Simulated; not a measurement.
# Cu (Fm-3m) as a conductor: channels at the Fermi level, part 2 of 2

Is Cu (Fm-3m) a good ballistic conductor?

unnamed code; plane-wave DFT, PBEsol, PAW files; ballistic transport by layer matching (Landauer), zero bias.

So far, lead conductance per cell (G₀): step 3 (current along the normal of (100)) 0.934.

## (5) Current along the normal of (111)

The cell is set up so that its first two vectors span the (111) plane. A perfect crystal passes every channel, so the count of right-moving states at the Fermi level is the result.

System of this step: Cu. Symmetry: Fm-3m, No. 225, cubic system. Conventional cell: a = 3.615 Å, b = 3.615 Å, c = 3.615 Å, α = 90.00°, β = 90.00°, γ = 90.00°. Nearest to Cu lie 12 Cu at 2.56 Å. built on the (1 1 1) plane.

File input.yaml:

```yaml
crystal:
  lattice:
    - [2.556191014, 0.0, 0.0]
    - [-1.278095507, 2.213726355, 0.0]
    - [0.0, 0.0, 6.2613636694]
  atoms:
    - { symbol: Cu, position: [0.0, 0.0, 0.0] }
    - { symbol: Cu, position: [0.3333333333, 0.6666666667, 0.3333333333] }
    - { symbol: Cu, position: [0.6666666667, 0.3333333333, 0.6666666667] }
hamiltonian:
  xc: pbesol
scf:
  occupations: { method: methfessel_paxton, width: 0.05 }
kpoints:
  mp_grid: { grid: [18, 18, 7] }
output:
  transmission:
    leads: [[0, 0]]
    kmesh: [38, 38]
    e_range: [-0.27, 0.27]
    de: 0.036
```

On the command line:

```sh
$ dft run input.yaml --threads 2 --pin off --max-ram 4096MiB --backend cpu --events-out ev --progress --plain --runs-dir out
```

The job ended after 27 s (2 threads of Intel Xeon 6975P-C (Granite Rapids), shared host; peak memory 0.53 GiB).

This step gave:

```yaml
free_energy: -19766.2884 eV
fermi_energy: 16.56 eV
cell_area: 5.659 Å²
ballistic_conductance_of_the_lead: 1.08e15 S/m²
estimated_errors_of_the_lead_s_conductance: 0, 2.2, 0.3 % (band edges, k-mesh, distance from neutral)
lead_conductance_per_cell: 0.7891 G₀
```

Per spin. Table of open channels, zone mean, lead by energy, zero at the Fermi level:

```csv
energy (eV),"open channels, zone mean, lead"
-0.270,0.771
-0.234,0.779
-0.198,0.775
-0.162,0.783
-0.126,0.783
-0.090,0.783
-0.054,0.783
-0.018,0.792
0.018,0.792
0.054,0.792
0.090,0.792
0.126,0.808
0.162,0.821
0.198,0.816
0.234,0.816
0.270,0.825
```

Open channels over k1 and k2. At -0.0180 eV from the Fermi level (the log's summary may quote the solved energy on the other side of it).

Values, 12 rows by 16 columns, each cell a mean:
```
1.00 1.00 1.00 1.00 1.00 1.00 1.00 1.00 1.00 1.00 0.26 0.00 0.00 0.00 0.22 0.74
1.00 1.00 1.00 1.00 1.00 1.00 1.00 1.00 1.00 1.00 0.71 0.04 0.00 0.00 0.00 0.11
1.00 1.00 1.00 1.00 1.00 1.00 1.00 1.00 1.00 1.00 1.00 0.80 0.17 0.00 0.00 0.00
1.00 1.00 1.00 1.00 1.00 1.00 1.00 1.00 1.00 1.00 1.00 1.00 0.94 0.35 0.00 0.00
1.00 1.00 1.00 1.00 1.00 1.00 0.93 0.60 0.89 1.00 1.00 1.00 1.00 0.99 0.81 0.71
1.00 1.00 1.00 1.00 1.00 1.00 0.60 0.00 0.03 0.62 1.00 1.00 1.00 1.00 1.00 1.00
1.00 1.00 1.00 1.00 1.00 1.00 1.00 0.47 0.04 0.24 0.97 1.00 1.00 1.00 1.00 1.00
0.71 0.36 0.73 1.00 1.00 1.00 1.00 1.00 0.96 0.93 1.00 1.00 1.00 1.00 1.00 1.00
0.42 0.00 0.01 0.48 0.97 1.00 1.00 1.00 1.00 1.00 1.00 1.00 1.00 1.00 1.00 1.00
0.42 0.00 0.00 0.00 0.24 0.88 1.00 1.00 1.00 1.00 1.00 1.00 1.00 1.00 1.00 1.00
0.66 0.00 0.00 0.00 0.00 0.12 0.92 1.00 1.00 1.00 1.00 1.00 1.00 1.00 1.00 1.00
0.99 0.71 0.35 0.32 0.32 0.35 0.88 1.00 1.00 1.00 1.00 1.00 1.00 1.00 1.00 1.00
```
Columns: k1 (b1) from -0.5 to 0.474; rows upwards: k2 (b2) from -0.5 to 0.474.

K parallel (0, 0); listed up to 1.5 Å⁻¹. Im kz of the slowest decaying states against energy, zero at the Fermi level:

```csv
energy (eV),decay 1 (Å⁻¹),decay 2 (Å⁻¹),decay 3 (Å⁻¹),decay 4 (Å⁻¹)
-0.270,0.166,0.825,1.12,1.23
-0.234,0.169,0.834,1.13,1.24
-0.198,0.172,0.842,1.13,1.24
-0.162,0.174,0.849,1.13,1.25
-0.126,0.176,0.857,1.14,1.26
-0.090,0.178,0.864,1.14,1.26
-0.054,0.181,0.871,1.14,1.27
-0.018,0.183,0.878,1.15,1.27
0.018,0.184,0.885,1.15,1.28
0.054,0.186,0.892,1.15,1.28
0.090,0.188,0.899,1.16,1.29
0.126,0.190,0.905,1.16,1.30
0.162,0.191,0.912,1.16,1.30
0.198,0.193,0.918,1.17,1.31
0.234,0.194,0.924,1.17,1.31
0.270,0.196,0.930,1.17,1.32
```

The ballistic conductance of the lead is 1.1e15 S/m², 5.7 % under the 1.1e15 S/m² of the last finished run.

## (6) Current along the normal of (311)

The cell is set up so that its first two vectors span the (311) plane. A perfect crystal passes every channel, so the count of right-moving states at the Fermi level is the result.

This run holds the same structure in another cell (a 2.556 → 4.427 Å, c 6.261 → 3.615 Å, β 90.0 → 65.9°, γ 120.0 → 73.2°).

File input.yaml:

```yaml
crystal:
  lattice:
    - [4.4274527101, 0.0, 0.0]
    - [0.737908785, 2.4473665694, 0.0]
    - [1.47581757, -0.4449757399, 3.2698905319]
  atoms:
    - { symbol: Cu, position: [0.0, 0.0, 0.0] }
    - { symbol: Cu, position: [0.3333333333, 0.3333333333, 0.3333333333] }
    - { symbol: Cu, position: [0.6666666667, 0.6666666667, 0.6666666667] }
hamiltonian:
  xc: pbesol
scf:
  occupations: { method: methfessel_paxton, width: 0.05 }
kpoints:
  mp_grid: { grid: [10, 16, 12] }
output:
  transmission:
    leads: [[0, 0]]
    kmesh: [22, 34]
    e_range: [-0.27, 0.27]
    de: 0.036
```

Run time: 3.7 min. Hardware: 2 threads; peak memory 1.1 GiB; 7.2 min of CPU time.

Numbers from this step:

```yaml
free_energy: -19766.2877 eV
fermi_energy: 16.58 eV
cell_area: 10.84 Å²
ballistic_conductance_of_the_lead: 1.11e15 S/m²
estimated_errors_of_the_lead_s_conductance: 0, 1.8, 0.1 % (band edges, k-mesh, distance from neutral)
lead_conductance_per_cell: 1.555 G₀
```

Per spin. The open channels, zone mean, lead by energy, zero at the Fermi level:

```csv
energy (eV),"open channels, zone mean, lead"
-0.270,1.51
-0.234,1.52
-0.198,1.52
-0.162,1.53
-0.126,1.53
-0.090,1.53
-0.054,1.55
-0.018,1.55
0.018,1.55
0.054,1.56
0.090,1.56
0.126,1.57
0.162,1.58
0.198,1.58
0.234,1.59
0.270,1.59
```

Open channels over k1 and k2. At -0.0180 eV from the Fermi level (the log's summary may quote the solved energy on the other side of it).

Ten even steps from '_' (1.00) to '@' (2.00), each cell a mean:
```
______--------@@____________________________
__####@@@@@@@@@@##__________________________
@@@@@@@@@@@@@@@@@@__________________________
@@@@@@@@@@@@@@@@@@______________________..##
@@@@@@@@@@@@@@@@@@==__________________==@@@@
@@@@@@@@@@@@@@@@@@@@______________..%%@@@@@@
@@@@@@@@@@@@@@@@@@@@____________++@@@@@@@@@@
@@@@@@@@@@@@@@@@@@@@%%::____::%%@@@@@@@@@@@@
======@@@@@@@@@@@@@@@@@@++++@@@@@@@@@@@@@@@@
________@@@@@@@@@@@@@@@@@@@@@@@@@@@@@@@@____
________@@@@@@@@@@@@@@@@@@@@@@@@@@@@@@--____
______@@@@@@@@@@@@@@@@@@@@@@@@@@@@@@@@______
__####@@@@@@@@@@@@@@@@@@@@@@@@@@@@@@@@##____
@@@@@@@@@@@@@@@@++____++@@@@@@@@@@@@@@@@@@@@
@@@@@@@@@@@@%%::________::@@@@@@@@@@@@@@@@@@
@@@@@@@@@@++______________@@@@@@@@@@@@@@@@@@
@@@@@@%%..________________%%@@@@@@@@@@@@@@@@
@@@@==______________________@@@@@@@@@@@@@@@@
@@..________________________@@@@@@@@@@@@@@@@
==__________________________@@@@@@@@@@@@@@@@
______________________________@@########____
______________________________--____________
```
Columns: k1 (b1) from -0.5 to 0.455; rows upwards: k2 (b2) from -0.5 to 0.471.

K parallel (0, 0); listed up to 1.5 Å⁻¹. Im kz of the slowest decaying states against energy, zero at the Fermi level:

```csv
energy (eV),decay 1 (Å⁻¹),decay 2 (Å⁻¹),decay 3 (Å⁻¹),decay 4 (Å⁻¹)
-0.270,0.756,0.875,1.08,1.10
-0.234,0.763,0.877,1.08,1.10
-0.198,0.770,0.880,1.09,1.11
-0.162,0.777,0.882,1.10,1.11
-0.126,0.784,0.885,1.10,1.12
-0.090,0.790,0.887,1.11,1.12
-0.054,0.797,0.889,1.11,1.12
-0.018,0.803,0.891,1.12,1.13
0.018,0.809,0.893,1.12,1.13
0.054,0.815,0.895,1.13,1.14
0.090,0.821,0.897,1.13,1.14
0.126,0.826,0.899,1.14,1.15
0.162,0.832,0.901,1.14,1.15
0.198,0.837,0.902,1.14,1.16
0.234,0.843,0.904,1.15,1.16
0.270,0.848,0.906,1.15,1.16
```

The ballistic conductance of the lead is 1.1e15 S/m², 2.9 % over the 1.1e15 S/m² of the last finished run, no more than the error estimates, leads' steps apart, of 2.2 and 1.8 % together.

## (7) Figures of merit

This step: plane-wave DFT, PBEsol, PAW files; ballistic transport by layer matching (Landauer), zero bias; Drude sums at 300 K from the states by energy.

Numbers from this step:

```
neutral level                                   : -0.05694 eV from the run's Fermi level
DOS at the Fermi level                          : 0.3064 states/eV a cell
DOS at the Fermi level per atom                 : 0.3064 states/eV an atom
plasma energies                                 : 8.910, 8.910, 8.910 eV
r.m.s. Fermi speed                              : 1082161 m/s
resistivity × relaxation time, principal values : 6.16e-22, 6.16e-22, 6.16e-22 Ω m s
resistivity × relaxation time                   : 6.16e-22 Ω m s
```

Conductivity over relaxation time, 300 K, Cartesian axes of the cell (S/(m s)):

```
1622320000000000000000                      0                      0
                     0 1622320000000000000000                      0
                     0                      0 1622320000000000000000
```

Density of states, thermal kernel of 300 K against energy, zero at the neutral level; read off at these points:

```csv
energy (eV),"density of states, thermal kernel of 300 K (states/eV a cell)"
-1.50,2.60
-1.40,0.656
-1.30,0.434
-1.20,0.410
-1.10,0.395
-1.00,0.383
-0.90,0.371
-0.80,0.360
-0.65,0.347
-0.55,0.339
-0.45,0.332
-0.35,0.326
-0.25,0.320
-0.15,0.314
-0.05,0.309
0.00,0.306
0.05,0.304
0.15,0.299
0.25,0.295
0.35,0.291
0.45,0.287
0.55,0.283
0.65,0.279
0.80,0.274
0.90,0.271
1.00,0.269
1.10,0.266
1.20,0.264
1.30,0.263
1.40,0.265
1.50,0.263
```

Squared plasma energy, xx = yy = zz against chemical potential, zero at the neutral level:

```csv
chemical potential (eV),"squared plasma energy, xx = yy = zz (eV²)"
-1.50,26.6
-1.40,28.4
-1.30,32.5
-1.20,36.8
-1.10,41.0
-1.00,45.2
-0.90,49.3
-0.80,53.2
-0.65,58.8
-0.55,62.4
-0.45,65.8
-0.35,69.1
-0.25,72.2
-0.15,75.2
-0.05,78.0
0.00,79.4
0.05,80.7
0.15,83.2
0.25,85.6
0.35,87.8
0.45,89.9
0.55,91.8
0.65,93.6
0.80,96.0
0.90,97.4
1.00,98.7
1.10,99.8
1.20,101
1.30,102
1.40,102
1.50,102
```

The last column is rho x lambda for a spherical Fermi surface alone. Sharvin, by row:

```csv
run,G per area (S/m²),0.75 / (G per area) (Ω m²)
hkl100,1.11e15,6.77e-16
hkl110,1.15e15,6.55e-16
hkl111,1.08e15,6.94e-16
hkl311,1.11e15,6.75e-16
```

## (8) Summary of results

```json
{
  "Sharvin conductance along the normal of (100)": "1.1e15 S/m²",
  "Sharvin conductance along the normal of (110)": "1.1e15 S/m²",
  "Sharvin conductance along the normal of (111)": "1.1e15 S/m²",
  "Sharvin conductance along the normal of (311)": "1.1e15 S/m²",
  "DOS at the Fermi level per atom": "0.306 states/eV an atom",
  "r.m.s. Fermi speed": "1.1e6 m/s",
  "resistivity × relaxation time": "6.2e-22 Ω m s"
}
```

In words: Cu (Fm-3m) conducts ballistically at 1.1 to 1.1×10¹⁵ S/m², near copper's free-electron value, G0 k_F²/4π = 1.14×10¹⁵ S/m² for k_F = 1.36 Å⁻¹. The mean over these directions is 1.1×10¹⁵ S/m²; for a spherical Fermi surface 3/(4 G/A) would give ρλ = 6.7×10⁻¹⁶ Ω m², and narrow wires want a small ρλ. The best direction conducts 6.0 % more than the worst, well beyond the error estimate of up to 3 % for each. With the measured resistivity, 1.725 µΩ cm at 300 K (CRC Handbook of Chemistry and Physics, 84th ed., 2003, Electrical Resistivity of Pure Metals), ρτ gives a relaxation time of 36 fs and a mean free path near 39 nm. A ballistic conductance counts channels; it says nothing of how often electrons scatter. 2 further runs are left out: refused by the program, or repeats without effect or without named leads.

[Logs are printed without paths, hosts, clocks, repeated set-up lines and the standing remarks that a program may print on its own settings, such as how far it seeks lower states.]

[Hosts, paths, dates, database ids (printed as entryN), source tags and the programs' standing remarks are cut or masked in the printed files.]
